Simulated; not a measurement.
# The (100) face of wurtzite AlN (20-atom slab): surface electronic structure, part 2 of 3

Aim: the bands that angle-resolved photoemission would see on the (100) face of wurtzite AlN (20-atom slab), and the vacuum level.

DFT, PBEsol, plane-wave PAW, scalar-relativistic; PAW set soft_1.

So far, gap on the k-mesh (eV): step 2 (relaxing the atoms) 2.74.

## (3) Layer-resolved bands, DOS and potential

The main run: bands along the zone's path, each state's share in the top and middle regions, the DOS and the planar potential.

The input, input.yaml:

```yaml
crystal:
  lattice:
    - [3.113, 0.0, 0.0]
    - [0.0, 4.981, 0.0]
    - [0.0, 0.0, 24.6823940219]
  atoms:
    - { symbol: Al, position: [0.5, 0.4735305, 0.7260077846] }
    - { symbol: "N", position: [0.5, 0.1211463873, 0.7346108976] }
    - { symbol: Al, position: [1.0, 0.0057232321, 0.7030381489] }
    - { symbol: "N", position: [1.0, 0.623450277, 0.7002353482] }
    - { symbol: Al, position: [1.0, 0.4965271212, 0.6257544489] }
    - { symbol: "N", position: [1.0, 0.1170807996, 0.6268762317] }
    - { symbol: Al, position: [0.5, 0.0, 0.591020921] }
    - { symbol: "N", position: [0.5, 0.62, 0.591020921] }
    - { symbol: Al, position: [0.5, 0.5, 0.518204184] }
    - { symbol: "N", position: [0.5, 0.12, 0.518204184] }
    - { symbol: Al, position: [1.0, 0.0, 0.481795816] }
    - { symbol: "N", position: [1.0, 0.62, 0.481795816] }
    - { symbol: Al, position: [1.0, 0.5, 0.408979079] }
    - { symbol: "N", position: [1.0, 0.12, 0.408979079] }
    - { symbol: Al, position: [0.5, -0.0034728788, 0.3742455511] }
    - { symbol: "N", position: [0.5, 0.6170807996, 0.3731237683] }
    - { symbol: Al, position: [0.5, 0.5057232321, 0.2969618511] }
    - { symbol: "N", position: [0.5, 0.123450277, 0.2997646518] }
    - { symbol: Al, position: [1.0, -0.0264695, 0.2739922154] }
    - { symbol: "N", position: [1.0, 0.6211463873, 0.2653891024] }
kpoints:
  mp_grid: { grid: [8, 6, 1] }
scf:
  occupations: { method: fermi_dirac, width: 0.02 }
  n_extra_bands: 16
hamiltonian:
  xc: pbesol
  pseudopotentials: { kind: paw, paw: { folder: soft_1 }, xc_functional: pbe }
output:
  forces: true
  write_potential: true
  volumetric_format: []
  dos:
    projected:
      site_lists:
        layer_1: [0, 1]
        layer_2: [2, 3]
        layer_3: [5, 4]
        middle: [8, 9, 10, 11]
        other_layers: [6, 7, 12, 13, 14, 15, 16, 17, 18, 19]
    de: 0.05
    e_range: [-30, 12]
    method: { smearing: { sigma: 0.12, scheme: gaussian } }
  eigenstates:
    kpoints:
      - [0.5, 0.0, 0.0]
      - [0.45833333, 0.0, 0.0]
      - [0.41666667, 0.0, 0.0]
      - [0.375, 0.0, 0.0]
      - [0.33333333, 0.0, 0.0]
      - [0.29166667, 0.0, 0.0]
      # [... 28 more points ...]
      - [0.5, 0.16666667, 0.0]
      - [0.5, 0.08333333, 0.0]
    e_range: [-8.0, 6.0]
    unfold:
      supercell_matrix: [[1, 0, 0], [0, 1, 0], [0, 0, 1]]
      layers:
        axis: 3
        edges: [0.110539, 0.336444, 0.430345, 0.569655, 0.664956, 0.896668]
```

Run with:

```bash
> dft run input.yaml --threads 4 --pin off --max-ram 11264MiB --backend cpu --events-out ev --progress --plain --runs-dir out
```

Numbers of over 12 decimals in the logs are rounded to 6 here.

Log:

```text
[...]
Crystal: 20 atoms, lattice volume = 382.722 Å³
Basis set: ecut = 420 eV, 7513 PW (Γ), exchange–correlation on 48×72×360 points (8 copies of the dense FFT grid, shifted against one another)
Bands: 56, of which v1, the nominal top of the filled ones, is band 40 counted from 1 (39 counted from 0)
Symmetry: 4 space group operations
[...]
k-points: 20 of 48 (time reversal used)
[...]
SCF iter   1: F=—  HF=-9080.912250 eV  |F-HF|=—  |Δ(HF+E_count)|=         —  Δρ=1.29e-1  dr2=8.12e1  ethr=3.10e-3  ⟨swp⟩=9.1  Hψ=5997  notcnv=0  defer=23
[...]
SCF iter  11: F=-9055.127159 eV  HF=-9055.127159 eV  |F-HF|=4.94e-9  |Δ(HF+E_count)|=   1.40e-9  Δρ=1.74e-6  dr2=1.19e-8  ethr=1.25e-10  ⟨swp⟩=31.6  Hψ=13720  notcnv=0
SCF 1 converged in 11 iterations: F = -9055.127159 eV  dr2 = 1.19e-8
[...]
NSCF: frozen V_eff on 36 k-points
[...]
SCF converged after 11 iterations
Free energy (F): -9055.127159 eV
[...]
Internal energy: -9055.127159 eV  (E = F + TS)
E sigma→0 (E₀):  -9055.127159 eV
Fermi energy:    2.819824 eV
[...]
--- Forces (eV/Å), atoms counted from 1 ---
  atom   1  Al     0.00000000    -0.00084066    -0.00018225
  atom   2  N     -0.00000000     0.00178756    -0.00116748
  atom   3  Al     0.00000000    -0.00153334    -0.00131482
  atom   4  N      0.00000000     0.00081700     0.00084073
  atom   5  Al    -0.00000000     0.00101993     0.00063027
  atom   6  N      0.00000000     0.00107719    -0.00015365
  atom   7  Al     0.00000000     0.21191355     0.19294026
  atom   8  N      0.00000000    -0.17160640    -0.01068210
  atom   9  Al     0.00000000     0.09195948    -0.16014342
  atom  10  N      0.00000000    -0.13458496    -0.17215350
  atom  11  Al     0.00000000     0.09195948     0.16014342
  atom  12  N      0.00000000    -0.13458496     0.17215350
  atom  13  Al     0.00000000     0.21191355    -0.19294026
  atom  14  N      0.00000000    -0.17160640     0.01068210
  atom  15  Al    -0.00000000     0.00101993    -0.00063027
  atom  16  N      0.00000000     0.00107719     0.00015365
  atom  17  Al     0.00000000    -0.00153334     0.00131482
  atom  18  N      0.00000000     0.00081700    -0.00084073
  atom  19  Al     0.00000000    -0.00084066     0.00018225
  atom  20  N     -0.00000000     0.00178756     0.00116748
  max |Σ_I F_I| component: 1.87e-5 eV/Å
--- Band table (eV; the first three rows and the last of 20) ---
  k-point 0: bands = [... 36 lower, 1.1102, 1.1328, 1.2706, 1.3185, 4.1621, 4.3404, 6.0249, 6.6873, ... 12 higher]
  k-point 1: bands = [... 36 lower, 1.0670, 1.0921, 1.2126, 1.2771, 4.4431, 4.5361, 6.2317, 6.3639, ... 12 higher]
  k-point 2: bands = [... 36 lower, 0.9786, 1.0013, 1.2042, 1.2571, 4.7653, 4.7882, 6.0398, 6.4246, ... 12 higher]
  k-point 19: bands = [... 36 lower, 0.2890, 0.2890, 1.4170, 1.4170, 5.3549, 5.3549, 6.4762, 6.4762, ... 12 higher]
```

Run time: 2 min. Hardware: 4 threads of AMD EPYC 7571, shared host; peak memory 1.4 GiB.

Numbers from this step:

```
free energy                                                         : -9055.1272 eV
Fermi energy                                                        : 2.820 eV
zero of energy                                                      : valence-band maximum
share of occupied states in no projected shell                      : 0.008 of the occupied states in the window
ionisation potential, upper face                                    : 5.707 eV
upper vacuum level less the lowest empty level (Kohn–Sham affinity) : 2.965 eV
ionisation potential, lower face                                    : 5.707 eV
```

A(k,E), total over k along the path and E. Zero: valence-band maximum.

Ten even steps from '0' (0.1 eV⁻¹) to '9' (11.0 eV⁻¹), each cell a mean:
```
3222333332333333333344543222221223433
1233222233333333345444455443334443221
5432112223444433332233222344444433345
1111111111111232222210000011223222211
1222110000000000000000000111111100111
0000112110000000111112221111111122100
0000000012211121111000000000000000000
0000000000001000000000000000000000000
0000000000000000000000000000000000000
0000000000000000000000000000000000000
0000000000000000000000000000000000000
1112222222333332222222222222222222211
1111123445677766443332111111111111111
2344554456666677887788887766677665332
6544444665444455579977667888877756876
5555444443455444653455433333444465345
3333454333321124321113432222234435533
5555554553322231113333333222210112465
6777555432222211133333454310000001256
2234454322222223422222335553221234532
3443322222222223221122223467666654333
1100000111222221111100000001345443211
```
Columns: k along the path (Å⁻¹) from 0 to 3.28 (not evenly spaced); rows upwards: E (eV) from -6.3 to 6.98.

A(k,E), top over k along the path and E. Zero: valence-band maximum.

Ten even steps from '_' (0.03 eV⁻¹) to '@' (2.15 eV⁻¹), each cell a mean:
```
====--------------::--========----------==++****==--::----::..::--++**++==
..::::::....::::----------======++++++++==--::::::::--====++++****==--::..
==--::::........::----======------::::::::::::::::------========------====
__..........................::::..........__________....::::::......______
--====----..____________________________________..::::::::::..........----
........::==++==::____________..::------====++++==--::::::::::--------....
______________..--====------====--::::::....______________________________
______________________..::..______________________________________________
__________________________________________________________________________
__________________________________________________________________________
__________________________________________________________________________
====================++******++============================++++++==========
::::::::::::--==++##%%%%%%%%%%%%##******++--::........................::::
::::--==++++++++****++==========++**++++**%%@@@@%%********########++--::::
++++++====--==++==--::------====--==##**++======++**##########**++**%%**++
++++====------------==++++++++++##**++++++==------::::::--------++--::==++
----::--==++--::--==--::....::==----::::::------::::::::..::----::==++----
++******++====**++--::::::::::....::----==++==::::::........____....--++++
****++++++++++==--::::..........::--------==++##++--..____________..--++**
::::::--====------::::::::::::--==::::::::::::--++##**==--::::--====--::::
--------::..::::::::::::::::--::..................::++**++++++======------
....______________............________________________..--======--::::....
```
Columns: k along the path (Å⁻¹) from 0 to 3.28 (not evenly spaced); rows upwards: E (eV) from -6.3 to 6.98.

A(k,E), middle over k along the path and E. Zero: valence-band maximum.

Ten even steps from '_' (0.02 eV⁻¹) to '@' (3.32 eV⁻¹), each cell a mean:
```
__....::::::..::::....::::::....::::::::::::::::............__..........__
..::--==----::....::::............::------==**####**--::::::::::--::::::..
++==--::....::::....::----::::------::::----::....--==++====----::::--==++
::::::............::::....::--::..::::::..____________..::------------::::
__________________________________________________________________________
__________________________________________________________________________
__________________________________________________________________________
__________________________________________________________________________
__________________________________________________________________________
__________________________________________________________________________
__________________________________________________________________________
______________________....________________________________________________
________....::::------==++++==--::........________________________________
::::----==--------++++++++++**##%%##**####****++++++======++++====--::::::
++++--::::----++**++==========++++##@@@@############%%##****++**====****++
--==++++++==----------------::::==--..::----::::::::::--========**++------
----::::------::::............--::..______..--::..........--====--====----
====------======----::::::::::..__..::::::::::--::::::::::..__....::==++==
++++****++--------::::::::::......::::------------::..______________..--++
--::::----==--::::..........::::--::........::::------::..........--==----
----------::::::::::::::::::::--::::::::::::------==++**++++++++++--::::--
....__________............::::............____________..----==----::::....
```
Columns: k along the path (Å⁻¹) from 0 to 3.28 (not evenly spaced); rows upwards: E (eV) from -6.3 to 6.98.

Peaks of A(k,E) at the labelled points: for each region the eleven nearest the zero at most, each over 6 % of that point's highest, and the highest may be left out; weight and spread sum the levels within three half widths or 0.3 eV, so near peaks share levels. Peaks of the spectral function, the first 40 of 132 rows:

| point | weight on | E (eV) | A (1/eV) | weight near the peak | rms spread of levels (eV) |
| --- | --- | --- | --- | --- | --- |
| X | total | -5.48 | 5.681 | 4 | 0.135 |
| X | total | -4.38 | 7.392 | 6 | 0.217 |
| X | total | -3.88 | 10.7 | 6 | 0.101 |
| X | total | -3.26 | 5.668 | 2 | 0 |
| X | total | -2.76 | 5.671 | 2 | 0 |
| X | total | -2.1 | 9.335 | 8 | 0.183 |
| X | total | -1.9 | 9.259 | 8 | 0.183 |
| X | total | -1.16 | 5.071 | 2 | 0 |
| X | total | -0.18 | 4.542 | 2 | 0 |
| X | total | 4.12 | 4.44 | 2 | 0 |
| X | total | 5.28 | 5.753 | 4 | 0.137 |
| X | top | -5.46 | 1.144 | 0.744 | 0.133 |
| X | top | -4.58 | 0.867 | 0.385 | 0.106 |
| X | top | -4.04 | 2.114 | 1.566 | 0.164 |
| X | top | -3.86 | 2.174 | 1.431 | 0.116 |
| X | top | -3.26 | 1.094 | 0.387 | 0 |
| X | top | -2.76 | 0.862 | 0.268 | 0 |
| X | top | -2.1 | 2.086 | 1.503 | 0.166 |
| X | top | -1.16 | 0.836 | 0.316 | 0 |
| X | top | -0.18 | 1.973 | 0.905 | 0 |
| X | top | 4.12 | 1.792 | 0.831 | 0 |
| X | top | 5.52 | 1.41 | 0.868 | 0.144 |
| X | middle | -5.72 | 1.619 | 1.018 | 0.131 |
| X | middle | -5.48 | 1.26 | 1.018 | 0.131 |
| X | middle | -4.58 | 2.116 | 1.246 | 0.11 |
| X | middle | -3.9 | 2.624 | 1.174 | 0.053 |
| X | middle | -3.26 | 1.419 | 0.501 | 0 |
| X | middle | -2.76 | 1.783 | 0.686 | 0 |
| X | middle | -2.2 | 1.809 | 1.993 | 0.196 |
| X | middle | -1.8 | 2.629 | 1.993 | 0.196 |
| X | middle | -1.16 | 0.993 | 0.369 | 0 |
| X | middle | 4.12 | 0.183 | 0.053 | 0 |
| X | middle | 5.26 | 2.724 | 1.312 | 0.079 |
| Γ | total | -4.14 | 3.467 | 4 | 0.33 |
| Γ | total | -3.88 | 3.919 | 3 | 0.191 |
| Γ | total | -3.24 | 3.013 | 1 | 0 |
| Γ | total | -2.46 | 7.272 | 5 | 0.172 |
| Γ | total | -2.12 | 6.239 | 6 | 0.273 |
| Γ | total | -1.68 | 5.839 | 6 | 0.327 |
| Γ | total | -1.3 | 6.979 | 6 | 0.264 |

The DOS has structure finer than the step of the table below, so its rows give means over 1 eV, whole bins alone (the curve runs from -17.2 to 7.27 eV). Peaks (eV: height): total -5.1: 12.1, -1.2: 19.1, 0.0: 14.2, 6.3: 11.0; N 2p -5.1: 7.79, -3.2: 7.71, -1.2: 16.7, 0.0: 12.2; Al 3p 3.9: 4.61, 5.6: 4.43, 6.0: 4.17, 6.3: 4.88; N 2s -13.5: 5.92, -12.9: 7.44, -12.1: 6.05, 5.6: 1.53; Al 3s -13.5: 0.803, -5.1: 1.81, 3.9: 0.893, 5.6: 0.902.

DOS against E, zero at the valence-band maximum; means over each step; values in states/eV/cell:

| E (eV) | total | N 2p | Al 3p | N 2s | Al 3s |
| --- | --- | --- | --- | --- | --- |
| -16 | 0.0200 | 7.1e-5 | 0.00172 | 0.00962 | 0.00852 |
| -15 | 2.32 | 0.0233 | 0.590 | 1.15 | 0.550 |
| -14 | 6.19 | 0.0601 | 1.79 | 3.65 | 0.674 |
| -13 | 7.90 | 0.0495 | 2.09 | 5.32 | 0.416 |
| -12 | 3.57 | 0.0567 | 0.883 | 2.42 | 0.203 |
| -11 | 0 | 0 | 0 | 0 | 0 |
| -10 | 0 | 0 | 0 | 0 | 0 |
| -9 | 0 | 0 | 0 | 0 | 0 |
| -8 | 0 | 0 | 0 | 0 | 0 |
| -7 | 0.00162 | 9.4e-4 | 4.2e-4 | 0 | 2.6e-4 |
| -6 | 3.82 | 2.36 | 0.753 | 0.0973 | 0.598 |
| -5 | 9.92 | 6.38 | 1.63 | 0.445 | 1.40 |
| -4 | 6.96 | 4.74 | 1.08 | 0.375 | 0.705 |
| -3 | 9.12 | 6.78 | 1.50 | 0.229 | 0.528 |
| -2 | 12.7 | 10.3 | 1.72 | 0.156 | 0.370 |
| -1 | 12.9 | 11.3 | 1.16 | 0.0640 | 0.156 |
| 0 | 4.57 | 3.96 | 0.404 | 0.0804 | 0.0303 |
| 1 | 0 | 0 | 0 | 0 | 0 |
| 2 | 5.5e-4 | 4.2e-5 | 1.2e-4 | 1.4e-4 | 2.3e-4 |
| 3 | 1.15 | 0.194 | 0.505 | 0.139 | 0.257 |
| 4 | 2.87 | 0.356 | 1.83 | 0.174 | 0.390 |
| 5 | 4.62 | 0.648 | 2.31 | 0.638 | 0.316 |
| 6 | 8.78 | 1.19 | 3.85 | 1.25 | 0.567 |

This run's widths, added to any smearing of the DOS itself: Gaussian 0.35 eV, Lorentzian 0.2 eV plus 0.08 an eV of depth. Table of intensity by binding energy, zero at the valence-band maximum; values in % of the maximum within 13 eV:

| binding energy (eV) | 21.2 eV | 100 eV | 150 eV | 1486.7 eV | 9251.7 eV |
| --- | --- | --- | --- | --- | --- |
| -1 | 3.67 | 4.11 | 4.38 | 1.33 | 1.06 |
| 0 | 75.7 | 92.1 | 91.7 | 13.9 | 6.81 |
| 1 | 93.7 | 89.7 | 94.9 | 18.8 | 9.79 |
| 2 | 69.7 | 64.0 | 71.1 | 22.5 | 17.2 |
| 3 | 48.8 | 47.2 | 54.2 | 23.6 | 22.4 |
| 4 | 37.5 | 38.7 | 45.6 | 27.2 | 29.7 |
| 5 | 41.2 | 42.5 | 51.1 | 36.1 | 43.3 |
| 6 | 16.2 | 16.3 | 20.2 | 16.2 | 20.0 |
| 7 | 3.21 | 4.02 | 5.22 | 4.61 | 5.11 |
| 8 | 1.43 | 2.69 | 3.78 | 3.95 | 4.03 |
| 9 | 0.854 | 2.90 | 4.38 | 5.12 | 5.01 |
| 10 | 0.578 | 4.49 | 7.05 | 8.60 | 8.17 |
| 11 | 0.421 | 10.8 | 17.2 | 20.2 | 18.5 |
| 12 | - | 39.9 | 63.4 | 71.4 | 63.7 |
| 13 | - | 35.5 | 60.7 | 100.0 | 100 |
| 14 | - | 28.0 | 48.4 | 80.3 | 82.4 |
| 15 | - | 14.6 | 25.0 | 41.0 | 43.0 |
| 16 | - | 5.36 | 9.14 | 15.0 | 15.8 |
| 17 | - | 2.55 | 4.29 | 6.78 | 7.04 |

Maxima picked by a test of local sharpness, so broad peaks and shoulders can be missing; peaks within 0.45 eV of a curve's cut are left out. Valence peaks, by row:

| photon energy (eV) | binding energy (eV) | height (% of the maximum within 13 eV) | main shell | its share (%) |
| --- | --- | --- | --- | --- |
| 21.2 | 4.85 | 41.81 | N 2p | 98.38 |
| 21.2 | 1.2 | 100 | N 2p | 99.66 |
| 21.2 | 0.1004 | 82.61 | N 2p | 99.79 |
| 100 | 12.3 | 45.64 | N 2s | 91.51 |
| 100 | 4.8 | 43.82 | N 2p | 78.86 |
| 100 | 1.15 | 93.62 | N 2p | 94.78 |
| 100 | 0.1004 | 100 | N 2p | 94.62 |
| 150 | 12.35 | 73.66 | N 2s | 92.31 |
| 150 | 4.8 | 52.39 | N 2p | 70.36 |
| 150 | 1.15 | 100 | N 2p | 92.19 |
| 150 | 0.1004 | 99.64 | N 2p | 91.74 |
| 1487 | 13 | 100 | N 2s | 91.87 |
| 1487 | 4.95 | 36.23 | Al 3s | 50.03 |
| 1487 | 2.6 | 24.36 | Al 3s | 32.29 |
| 1487 | 1.5 | 23.3 | N 2p | 47.65 |
| 1487 | 0.1004 | 15 | N 2p | 51.64 |
| 9252 | 13.15 | 101.2 | N 2s | 88.6 |
| 9252 | 5 | 43.34 | Al 3s | 73.12 |
| 9252 | 0.1004 | 7.269 | N 2s | 54.34 |

The planar mean, electrostatic potential oscillates, so the rows of the table below give means over windows of 2.61 Å about each position, cut where the curve ends. Its maxima inside the range that stand out by 2 % of the span (Å: eV): 8.4: 0.978, 11.0: 0.589, 13.7: 0.589, 16.3: 0.978. Its minima: 7.0: -7.15, 9.7: -7.06, 12.3: -7.03, 14.9: -7.06, 17.7: -7.15.

From the valence-band maximum. Table of planar mean, electrostatic potential by z; means over each step:

z (Å), planar mean, electrostatic potential (eV) and a bar from the least value:
```
     1.30       5.71 ##############################
     3.92       5.63 ##############################
     6.53      -2.53 ####
     9.14      -3.48 #
    11.75      -3.54 
    14.36      -3.56 
    16.97      -3.69 
    19.58       3.75 ########################
    22.19       5.70 ##############################
```

(Part 2 of 3 ends here.)

[Logs are printed without paths, hosts, clocks, repeated set-up lines and the standing remarks that a program may print on its own settings, such as how far it seeks lower states.]

[Hosts, paths, dates, database ids (printed as entryN), source tags and the programs' standing remarks are cut or masked in the printed files.]

[Maps of the electrostatic potential energy from the program leave out the sawtooth potential of an applied field or a dipole correction, so their vacuum need not be flat; work functions include it.]
